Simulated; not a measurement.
# Where V_Cs puts its levels in the gap of CsGeCl3 (R3m)

Charge states of V_Cs in CsGeCl3 (R3m), set against the band edges. Model: a cell of 40 host atoms with 1 Cs taken out.

Calculated with an electronic-structure code; place-levels on PBEsol runs: charge-transition levels and formation energies with image-charge correction and potential alignment at the atomic sites.

### 1. The structure

The cell holds 39 atoms: 8 Ge, 24 Cl and 7 Cs. Cell: a = 10.572 Å, b = 10.572 Å, c = 10.572 Å, α = 89.7°, β = 89.7°, γ = 89.7°. It derives from CsGeCl3 (space group R3m). Nearest the centre at fractional (0.498, 0.498, 0.498): Cl9 at 3.73 Å, Cl8 at 3.73 Å, Cl22 at 3.73 Å, Cl12 at 3.73 Å, Cl23 at 3.73 Å, Cl14 at 3.73 Å, Cl32 at 3.73 Å, Cl19 at 3.73 Å.

As a file:

```xyz
39
Lattice="7.4566 4.3051 6.1350 -7.4566 4.3051 6.1350 0.0000 -8.6102 6.1350" Properties=species:S:1:pos:R:3 pbc="T T T"
Ge    0.0000    0.0000    4.6722
Cl    0.0000   -2.0391    5.9905
Cl   -1.7659    1.0195    5.9905
Cl    1.7659    1.0195    5.9905
Cs    0.0000   -4.3051   12.2275
Ge    0.0000   -4.3051    7.7397
Cl    0.0000   -6.3442    9.0580
Cl   -1.7659   -3.2856    9.0580
Cl    1.7659   -3.2856    9.0580
Cs   -3.7283    2.1525   12.2275
Ge   -3.7283    2.1525    7.7397
Cl   -3.7283    0.1135    9.0580
Cl   -5.4942    3.1721    9.0580
Cl   -1.9624    3.1721    9.0580
Cs   -3.7283   -2.1525   15.2950
Ge   -3.7283   -2.1525   10.8071
Cl   -3.7283   -4.1916   12.1254
Cl   -5.4942   -1.1330   12.1254
Cl   -1.9624   -1.1330   12.1254
Cs    3.7283    2.1525   12.2275
Ge    3.7283    2.1525    7.7397
Cl    3.7283    0.1135    9.0580
Cl    1.9624    3.1721    9.0580
Cl    5.4942    3.1721    9.0580
Cs    3.7283   -2.1525   15.2950
Ge    3.7283   -2.1525   10.8071
Cl    3.7283   -4.1916   12.1254
Cl    1.9624   -1.1330   12.1254
Cl    5.4942   -1.1330   12.1254
Cs    0.0000    4.3051   15.2950
Ge    0.0000    4.3051   10.8071
Cl    0.0000    2.2660   12.1254
Cl   -1.7659    5.3246   12.1254
Cl    1.7659    5.3246   12.1254
Cs    0.0000    0.0000   18.3625
Ge    0.0000    0.0000   13.8746
Cl    0.0000   -2.0391   15.1929
Cl   -1.7659    1.0195   15.1929
Cl    1.7659    1.0195   15.1929
```

Screening for the image-charge correction: ε∞ = (5.05, 5.05, 4.92), ε0 = (20.45, 20.45, 16.14), computed on the host (DFPT, PBEsol).

The cell's shortest repeat is 10.6 Å.

### 2. The runs of each charge state

Levels follow from differences of total energies between charge states, each relaxed by itself.

Each atom starts 0.05 Å or so off its site in a random direction: a symmetric start keeps its symmetry, and would miss off-centre moves and Jahn–Teller distortions. Forces are taken at one point at (¼, ¼, ¼). The cell holds 1 electron more than the neutral one, with a uniform background that keeps it neutral on the whole.

One state's input; the others differ in charge, spin, start and seed, and in occupations where the table says so.

File qm1.relax/input.yaml:

```yaml
crystal:
  lattice:
    - [3.72831768, 2.15254522, 3.06748203]
    - [-3.72831768, 2.15254522, 3.06748203]
    - [0.0, -4.30509043, 3.06748203]
  atoms:
    - { symbol: Cs, position: [0.99539205, 0.99539205, 0.99539205] }
    - { symbol: Ge, position: [0.50771041, 0.50771041, 0.50771041] }
    - { symbol: Cl, position: [0.4930849, 0.4930849, 0.96672776] }
    - { symbol: Cl, position: [0.4930849, 0.96672776, 0.4930849] }
    - { symbol: Cl, position: [0.96672776, 0.4930849, 0.4930849] }
  supercell: [2, 2, 2]
  defects: [{ vacancy: 0 }]
total_charge: -1
basis:
  ecutwfc: 420
  xc_grid: 2
hamiltonian:
  xc: pbesol
kpoints:
  mp_grid: { grid: [1, 1, 1], shift: [0.25, 0.25, 0.25] }
scf:
  occupations: { method: fixed }
  max_iter: 60
output:
  forces: true
  charged_corrections:
    epsilon: [5.05, 5.05, 4.92]
    static_epsilon: [20.45, 20.45, 16.14]
relax:
  f_tol: 0.02
  max_steps: 80
  random_displacement: { amplitude: 0.05, seed: 3120 }
checkpoint:
  write: "../qm1.relax.run"
  compress: false
  write_wavefunctions: true
  write_every: 100000
```

On the command line:

```bash
dft run input.yaml --threads 4 --pin off --max-ram 6594MiB --backend cpu --events-out ev --progress --plain --runs-dir out
```

The run of this state that the levels use, under PBEsol:

File qm1.point/input.yaml:

```yaml
crystal:
  checkpoint: "../qm1.relax.run"
  host: checkpoint
total_charge: -1
basis:
  ecutwfc: 420
  xc_grid: 2
hamiltonian:
  xc: pbesol
kpoints:
  mp_grid: { grid: [1, 1, 1], shift: [0.25, 0.25, 0.25] }
scf:
  occupations: { method: fixed }
  max_iter: 60
output:
  forces: true
  eigenvalues: true
  charged_corrections:
    epsilon: [5.05, 5.05, 4.92]
    static_epsilon: [20.45, 20.45, 16.14]
    defect_position: [0.499202, 0.499202, 0.499202]
  eigenstates: { localisation: true }
  populations: true
  band_densities: [{ bands: [v1, v1] }, { bands: [c1, c1] }]
  write_density: true
  write_potential: true
  volumetric_format: npy
  elf: true
checkpoint:
  read: "../qm1.relax.run"
  write: "../qm1.point.run"
  compress: false
  write_wavefunctions: false
  write_every: 100000
```

Relaxations under PBEsol at one point at (¼, ¼, ¼); times on 4 threads of Arm Neoverse V2, shared host:

| charge | moment (μB) | occupations | outcome | steps | largest displacement against the far atoms (Å) | time |
| --- | --- | --- | --- | --- | --- | --- |
| −1 | 0 | fixed | converged | 4 | 0.14 | 34 s |
| 0 | 1 | fixed | converged | 5 | 0.13 | 79 s |
| +1 | 0 | fixed | converged | 5 | 0.17 | 43 s |
| +1 | 2 | fixed | converged | 11 | 0.16 | 3.6 min |

Single points under PBEsol at one point at (¼, ¼, ¼); times on 4 threads of Arm Neoverse V2, shared host:

| charge | moment (μB) | occupations | outcome | time |
| --- | --- | --- | --- | --- |
| −1 | 0 | fixed | converged | 10 s |
| 0 | 1 | fixed | converged | 22 s |
| +1 | 0 | fixed | converged | 9.8 s |
| +1 | 2 | fixed | converged | 22 s |

Distances (Å) from the ideal centre to the nearest atoms after relaxation with PBEsol:

| charge | moment (μB) | 1. | 2. | 3. | 4. | 5. | 6. |
| --- | --- | --- | --- | --- | --- | --- | --- |
| −1 | 0 | Cl 3.82 | Cl 3.82 | Cl 3.83 | Cl 3.83 | Cl 3.83 | Cl 3.84 |
| 0 | 1 | Cl 3.81 | Cl 3.81 | Cl 3.81 | Cl 3.81 | Cl 3.81 | Cl 3.82 |
| +1 | 0 | Cl 3.78 | Cl 3.79 | Cl 3.79 | Cl 3.80 | Cl 3.80 | Cl 3.81 |
| +1 | 2 | Cl 3.72 | Cl 3.77 | Cl 3.78 | Cl 3.81 | Cl 3.82 | Cl 3.82 |

### 3. place-levels, PBEsol

A charged cell interacts with its images and the background, and its potential has another zero than the host's. place-levels removes the first by a point-charge model, screened by the static dielectric constant since the ions have relaxed around the charge, and the second by comparing potentials at atoms far from the defect.

The host is a run of the defect-free crystal in the same cutoffs, grids and k-points, so that basis and sampling errors cancel in part in the differences. The host is run in a cell of 5 atoms on a matching mesh. Its band edges are searched through the zone by a band path, so the gap is smaller than, or equal to, that on the mesh. Chemical potentials are energies per atom of Cs (bcc), run with the same functional and cutoff.

File levels.point.yaml:

```yaml
host:
  run: host.point.run
states: [qm1.point.run, q0_M1.point.run, qp1.point.run, qp1_M2.point.run]
geometry_from:
  qm1.point.run: qm1.relax.run
  q0_M1.point.run: q0_M1.relax.run
  qp1.point.run: qp1.relax.run
  qp1_M2.point.run: qp1_M2.relax.run
  host.point.run: host.relax.run
chemical_potentials:
  Cs:
    energy: -5585.796162
    dataset: <sha256 of the dataset>
```

On the command line:

```bash
dft place-levels levels.point.yaml -- --threads 4 --pin off --max-ram 6594MiB
```

Numbers of over 12 decimals in the logs are rounded to 6 here.

Output:

```text
[... repeated set-up lines and file paths are left out, and long positions are rounded to six places ...]
(+1/0) 0.000 eV above the valence edge (-1.012 eV without the band-filling correction), 1.202 eV under the conduction edge; not on the lower envelope
(0/-1) 0.022 eV beneath the valence edge (-0.872 eV without the band-filling correction), in the valence band; not on the lower envelope
(+1/-1) 0.011 eV beneath the valence edge (-0.942 eV without the band-filling correction), in the valence band: charges between them are lowest nowhere
formation energy of charge +1: +3.181 eV with the Fermi level at the valence edge
formation energy of charge 0: +3.181 eV with the Fermi level at the valence edge
formation energy of charge -1: +3.159 eV with the Fermi level at the valence edge
  edges by pbesol, gap 1.202 eV; the host is sampled to repeats of 14.91 Å
  the defect's cells are sampled to repeats of 14.91 Å, like sampling
  charge +1: -98642.2666 eV with its correction of -0.433 eV, at epsilon [20.45, 20.45, 16.14], aligned at sites: -0.5356 eV, mean over 19 atomic sites at or beyond 5.29 Å from the host's site at [0.4977, 0.4977, 0.4977] by the defect at [0.4992, 0.4992, [...]
  charge 0: +0.000 eV for its dipole among its images, +0.018 omitted
  charge -1: -98634.2491 eV with its correction of +0.540 eV, at epsilon [20.45, 20.45, 16.14], aligned at sites: -0.4377 eV, mean over 19 atomic sites at or beyond 5.29 Å from the host's site at [0.4977, 0.4977, 0.4977] by the defect at [0.4992, 0.4992, [...]
  charge +1: states[3] (qp1_M2.point.run) stands 0.381 eV higher, with a moment of 2.00 μB against 0.00
  of states[2] (qp1.point.run): how wide its charge is, is not read beside other atoms or cores, and a band state would take no correction. [...]
  of states[1] (q0_M1.point.run): a band-filling correction moves a carrier to the host's band edge, which changes its energy by -0.850 eV; stability_check_not_made
  of states[0] (qm1.point.run): how wide its charge is, is not read beside other atoms or cores, and a band state would take no correction. [...]
  of states[3] (qp1_M2.point.run): how wide its charge is, is not read beside other atoms or cores, and a band state would take no correction. [...]
```

It took 0.17 s on 4 threads of Arm Neoverse V2, shared host.

Levels between the charges placed, in eV above the valence top:

|  | gap (eV) | (+1/0) | (0/−1) |
| --- | --- | --- | --- |
| PBEsol | 1.20 | 0.00 | -0.02 |

Corrections by state:

| charge | moment (μB) | image terms and alignment (eV) | band filling (eV) | ε used | over the lowest of its charge, as the program ranks them, band filling apart (eV) |
| --- | --- | --- | --- | --- | --- |
| +1 | 0.0 | -0.433 | -1.862 | principal values (16.14, 20.45, 20.45) | 0.000 |
| 0 | 1.0 | 0.000 | -0.850 | - | 0.000 |
| −1 | 0.0 | 0.540 | - | principal values (16.14, 20.45, 20.45) | 0.000 |
| +1 | 2.0 | -0.452 | - | principal values (16.14, 20.45, 20.45) | 0.381 |

From the program's caveats on the states, each cut to its opening words:

- charge +1, −1, +1 (2 μB): how wide its charge is, is not read beside other atoms or cores, and a band state would take no correction
- charge +1: a band-filling correction moves a carrier to the host's band edge, which changes its energy by -1.862 eV
- charge 0 (1 μB): a band-filling correction moves a carrier to the host's band edge, which changes its energy by -0.850 eV
- charge 0 (1 μB): flagged: stability check not made
- charge +1 (2 μB): its alignment with the host at atomic sites is doubtful: the mean over the far sites moves by +0.0600 eV from their farther parts to their nearer, more than [...]
- charge +1 (2 μB): the far atoms show a dipole or second moment of the defect's charge, for which the correction takes or leaves out 0.084 eV: further moments aren't read, and [...]
- charge +1 (2 μB): its sublattices stand up to 0.0922 Å off the host's, which by the two runs' forces adds about +0.01 eV to its energy against the host's, and moves the band [...]
- charge +1 (2 μB): its displacements don't fall off away from the defect: farther atoms stand 0.047 Å off the host's places
- charge +1 (2 μB): its moments are held at its close (magnetization.spin_locking), by a field of 0.128 eV a Bohr magneton, and its energy and levels are of the state that this [...]

Formation energies (eV), elemental references (Δμ(Cs) = 0.00 eV):

| charge | Fermi level at the valence top | at the conduction bottom |
| --- | --- | --- |
| +1 | 3.18 | 4.38 |
| 0 | 3.18 | 3.18 |
| −1 | 3.16 | 1.96 |

### 4. Another choice

In this try the input is made faulty on purpose, to show what that does.

Another version of the file is tried.

levels.try0.yaml is levels.point.yaml with these lines changed:

```diff
-  run: host.point.run
+  run: qm1.point.run
```

On the command line:

```bash
dft place-levels levels.try0.yaml -- --threads 4 --pin off --max-ram 6594MiB
```

Output:

```text
Error: geometry_from (host.point.run): no state or end of a change is of that run, nor, for geometry_from, the host
```

It took 0.01 s on 4 threads of Arm Neoverse V2, shared host.

The change: a defect cell named as host.

No levels were formed: the file was rejected.

### 5. Results

| Quantity | Value |
| --- | --- |
| gap of the host | 1.20 eV (PBEsol) |
| level (plus 1/0) | 0.00 eV above the valence top, not a change between lowest states (-1.01 eV above the valence top without the band-filling term) |
| level (0/minus 1) | 0.02 eV below the valence top, not a change between lowest states (-0.87 eV above the valence top without the band-filling term) |
| lowest of the charges placed, just above the valence top (0.02 eV) | −1 |
| lowest of the charges placed, just below the conduction bottom (0.02 eV) | −1 |
| lowest formation energy at mid-gap of the charges run, elemental references | 2.56 eV |

**Reading.** Of the charges placed (−1, 0 and +1), −1 is the lowest from 0.02 eV above the valence top to 0.02 eV below the conduction bottom, a gap of 1.20 eV. Charges below −1 were not placed, so these runs say nothing of levels that involve them. States placed: +1 at 0 μB and 2 μB; 0 at 1 μB; −1 at 0 μB. Other spin states or structures, where not listed, weren't placed. The program finds carriers beyond a band edge of the host and adds a band-filling term at charge 0 (-0.85 eV) and +1 (-1.86 eV); steps to such a charge show no bound level, and a defect level inside a band would be read the same way. The program doubts the alignment of potentials for at least one state, a sign that the cell is small. Keep in mind: one k-point off the zone centre stands for the whole zone; PBEsol makes the gap too small and tends to spread out bound carriers; where a gas molecule sets a chemical potential or the host's formation energy, its binding is uncorrected; spin–orbit coupling, which can matter with heavy atoms, is left out.

[Logs are printed without paths, hosts, clocks, repeated set-up lines and the standing remarks that a program may print on its own settings, such as how far it seeks lower states.]

[Hosts, paths, dates, database ids (printed as entryN), source tags and the programs' standing remarks are cut or masked in the printed files.]

[Where a table of states has a column of steps, it counts the stored structures, which are thinned; the runs took as many ionic steps or more.]

[A defect's name tells the site on which it was built; relaxed atoms can leave that site.]

[For some hosts the program warned that the k-mesh of the response run may be too coarse for force constants and the static dielectric constant; such warnings are not shown here.]
